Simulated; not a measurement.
# Starting-point dependence of the GW gap of B2O3 (P3_121)

Aim: G0W0 for B2O3 (P3_121) on several starting functionals, at one mesh, band count and screening cutoff.

Program: an electronic-structure code. Level of theory: G0W0 on several functionals, plane waves, PAW. Results are calculated unless marked as measured.

Report form: the programs' logs are mostly left out.

In doubt: masses and optical values from hybrid runs of this build are listed as unsure (steps 3, 4), which bears on the screening that GW takes from such a start.

**1. The structure**

It takes space group P3_121 (No. 152, trigonal). Conventional cell: a = 4.336 Å, b = 4.336 Å, c = 8.340 Å, α = 90.00°, β = 90.00°, γ = 120.00°. B has 3 O at 1.36 to 1.38 Å nearest. Nearest to O lie 2 B at 1.37 to 1.38 Å. O has 2 B at 1.36 Å nearest. Farther neighbours and most contacts between anions are not listed.

The cell and positions come from the Crystallography Open Database and are kept as given unless a step says otherwise.

**2. G0W0 on LDA**

G0W0 replaces the xc potential by the self-energy, built once from these orbitals. Only a window of levels is corrected, while the sums run over the empty bands that the input names. This step takes PAW set soft_1 files.

This step: G0W0 on LDA, plane waves, PAW; PAW set soft_1.

Contents of input.yaml:

```yaml
crystal:
  lattice:
    - [4.3358, 0.0, 0.0]
    - [-2.1679, 3.7549129457, 0.0]
    - [0.0, 0.0, 8.3397]
  atoms:
    - { symbol: B, position: [0.3954, 0.2299, 0.2244] }
    - { symbol: B, position: [0.7701, 0.1655, 0.5577333333] }
    - { symbol: B, position: [0.8345, 0.6046, 0.8910666667] }
    - { symbol: B, position: [0.2299, 0.3954, 0.7756] }
    - { symbol: B, position: [0.1655, 0.7701, 0.4422666667] }
    - { symbol: B, position: [0.6046, 0.8345, 0.1089333333] }
    - { symbol: O, position: [0.6009, 0.1477, 0.1282] }
    - { symbol: O, position: [0.8523, 0.4532, 0.4615333333] }
    - { symbol: O, position: [0.5468, 0.3991, 0.7948666667] }
    - { symbol: O, position: [0.1477, 0.6009, 0.8718] }
    - { symbol: O, position: [0.4532, 0.8523, 0.5384666667] }
    - { symbol: O, position: [0.3991, 0.5468, 0.2051333333] }
    - { symbol: O, position: [0.1607, 0.0, 0.3333333333] }
    - { symbol: O, position: [0.0, 0.1607, 0.6666666667] }
    - { symbol: O, position: [0.8393, 0.8393, 0.0] }
kpoints:
  mp_grid: { grid: [6, 6, 2] }
hamiltonian:
  xc: lda
  pseudopotentials: { kind: paw, paw: { folder: soft_1 }, xc_functional: pbe }
scf:
  occupations: { method: fixed }
gw:
  n_empty_bands: 346
  ecut_chi: 108
  qp_bands: [v4, c4]
  qp_kpoints: band_edges
  screening: { model: contour_deformation }
```

Started as:

```bash
> dft run input.yaml --threads 3 --pin off --max-ram 92160MiB --backend cuda --events-out ev --progress --plain --runs-dir out --devices 1 --max-vram 13GiB
```

Wall time 25 s (1 × NVIDIA H100 80GB HBM3 (shared by 6 runs) with 3 threads of AMD EPYC 7R13 (Zen 3), shared host); peak memory 1.7 GiB.

This step gave:

```yaml
bands_summed: 382
rpa_eps_infinity_on_this_mesh_eigenvalues: 2.778, 2.838, 2.838
plane_waves_in_the_screening_matrix: 339
q_points_in_the_mesh: 72
g0w0_gap_on_the_mesh: 9.328 eV
k_of_the_valence_top: 0.1667, 0.3333, -0.5
k_of_the_conduction_bottom: 0, 0, -0.5
starting_gap_on_the_mesh: 6.330 eV
z_at_the_valence_top: 0.7936
z_at_the_conduction_bottom: 0.8346
least_direct_g0w0_gap_on_the_computed_points: 9.599 eV
```

The gap on the mesh goes from 6.33 eV to 9.33 eV, a correction of +3.00 eV. Between the two edge states, bare exchange in place of the xc potential would open the gap by 11.79 eV, and correlation takes back 8.79 eV.

**3. G0W0 on HSE06**

One-shot GW remembers its start. Another functional's orbitals and levels show by how much.

This step: G0W0 on HSE06, plane waves, PAW; PAW set soft_1.

input.yaml: that of step 2 with these lines changed.

```diff
@@ -24,4 +24,4 @@
 hamiltonian:
-  xc: lda
-  pseudopotentials: { kind: paw, paw: { folder: soft_1 }, xc_functional: pbe }
+  xc: hse06
+  pseudopotentials: { kind: paw, paw: { folder: soft_1 } }
 scf:
```

Wall time 86 s (1 × NVIDIA H100 80GB HBM3 (shared by 6 runs) with 3 threads); peak memory 2.4 GiB.

Numbers from this step:

```yaml
bands_summed: 382
rpa_eps_infinity_on_this_mesh_eigenvalues: 2.358, 2.413, 2.413
plane_waves_in_the_screening_matrix: 339
q_points_in_the_mesh: 72
g0w0_gap_on_the_mesh: 10.25 eV
k_of_the_valence_top: 0.1667, 0.3333, -0.5
k_of_the_conduction_bottom: 0, 0, -0.5
starting_gap_on_the_mesh: 8.525 eV
z_at_the_valence_top: 0.8288
z_at_the_conduction_bottom: 0.8650
least_direct_g0w0_gap_on_the_computed_points: 10.53 eV
```

Against the run with 6×6×2 mesh, 346 empty bands, screening to 108 eV, PAW set soft_1 files on LDA, the gap moves by +0.92 eV, while the start moved by +2.20 eV.

**4. G0W0 on PBE0**

This step: G0W0 on PBE0, plane waves, PAW; PAW set soft_1.

input.yaml: that of step 3 with these lines changed.

```diff
@@ -24,3 +24,3 @@
 hamiltonian:
-  xc: hse06
+  xc: pbe0
   pseudopotentials: { kind: paw, paw: { folder: soft_1 } }
```

Wall time 78 s (1 × NVIDIA H100 80GB HBM3 (shared by 6 runs) with 3 threads); peak memory 2.4 GiB.

This step gave:

```yaml
bands_summed: 382
rpa_eps_infinity_on_this_mesh_eigenvalues: 2.293, 2.345, 2.345
plane_waves_in_the_screening_matrix: 339
g0w0_gap_on_the_mesh: 10.48 eV
k_of_the_valence_top: 0.1667, 0.3333, -0.5
k_of_the_conduction_bottom: 0, 0, -0.5
starting_gap_on_the_mesh: 9.313 eV
least_direct_g0w0_gap_on_the_computed_points: 10.76 eV
```

Against the run with 6×6×2 mesh, 346 empty bands, screening to 108 eV, PAW set soft_1 files on HSE06, the gap moves by +0.23 eV, while the start moved by +0.79 eV.

**5. Side by side**

All on the 6×6×2 mesh with 346 empty bands and screening to 108 eV. Times are wall times on 1 × NVIDIA H100 80GB HBM3 (shared by 6 runs) with 3 threads of AMD EPYC 7R13 (Zen 3), shared host, good to a factor of about two.

| start | starting gap (eV) | shift (eV) | G0W0 gap (eV) | RPA ε∞ (harmonic mean) | Z (valence, conduction) | time |
| --- | --- | --- | --- | --- | --- | --- |
| LDA | 6.33 | +3.00 | 9.33 | 2.82 | 0.79, 0.83 | 25 s |
| HSE06 | 8.52 | +1.73 | 10.25 | 2.39 | 0.83, 0.87 | 86 s |
| PBE0 | 9.31 | +1.16 | 10.48 | 2.33 | 0.84, 0.87 | 78 s |

How the two edges are built up, in eV (the quasiparticle level is the starting level plus Σx plus Σc less Vxc):

| run | edge | start | Σx | Σc | Vxc | Z | QP |
| --- | --- | --- | --- | --- | --- | --- | --- |
| LDA | valence top | 2.35 | -27.01 | 4.55 | -21.25 | 0.79 | 1.13 |
| LDA | conduction bottom | 8.67 | -7.86 | -4.24 | -13.89 | 0.83 | 10.46 |
| HSE06 | valence top | 1.31 | -27.06 | 4.02 | -22.46 | 0.83 | 0.73 |
| HSE06 | conduction bottom | 9.83 | -7.20 | -3.88 | -12.23 | 0.86 | 10.98 |
| PBE0 | valence top | 0.90 | -27.06 | 3.89 | -22.87 | 0.84 | 0.60 |
| PBE0 | conduction bottom | 10.21 | -7.19 | -3.78 | -11.83 | 0.87 | 11.08 |

For a hybrid start, Vxc holds its share of exact exchange.

**6. Outcome**

| Quantity | Value |
| --- | --- |
| G0W0@LDA | 9.33 eV (start 6.33 eV) |
| G0W0@HSE06 | 10.25 eV (start 8.52 eV) |
| G0W0@PBE0 | 10.48 eV (start 9.31 eV) |
| known limits | not at the basis limit; coarse k mesh |

The starting gaps span 2.98 eV and the G0W0 gaps 1.15 eV. Between LDA and PBE0, 1.15 eV of the 2.98 eV survives, 39 %. PBE0 screens less than LDA (ε∞ 2.33 against 2.82). Of the 1.15 eV by which its G0W0 gap is higher, the correlation part gives +1.12 eV, and exchange with the one-particle terms, which follow the orbitals, +0.03 eV. The smallest correction, +1.16 eV, is on PBE0, the start nearest to reproducing itself. Bands and cutoff are finite, so the gap is not at the basis limit. The miss can reach some tenths of an eV and take either sign; the mesh is an error of its own. The 6×6×2 mesh is coarse for this cell (its supercell is 17 Å along the shortest edge). The RPA ε∞ on it, from the LDA start, is 2.78 and 2.84; such meshes misread the long-range screening, most where the gap is narrow.

[Paths, hosts, dates, memory and timing lines, banners, echoed tables and standing remarks are left out of the program output.]

[Logs are printed without paths, hosts, clocks, repeated set-up lines and the standing remarks that a program may print on its own settings, such as how far it seeks lower states.]

[Runs of the session that timed out or met a known fault of the program may be left out.]

[Cells called generated may have been cut or substituted from an entry of the Crystallography Open Database or the Materials Project.]

[Hosts, paths, dates, database ids (printed as entryN), source tags and the programs' standing remarks are cut or masked in the printed files.]
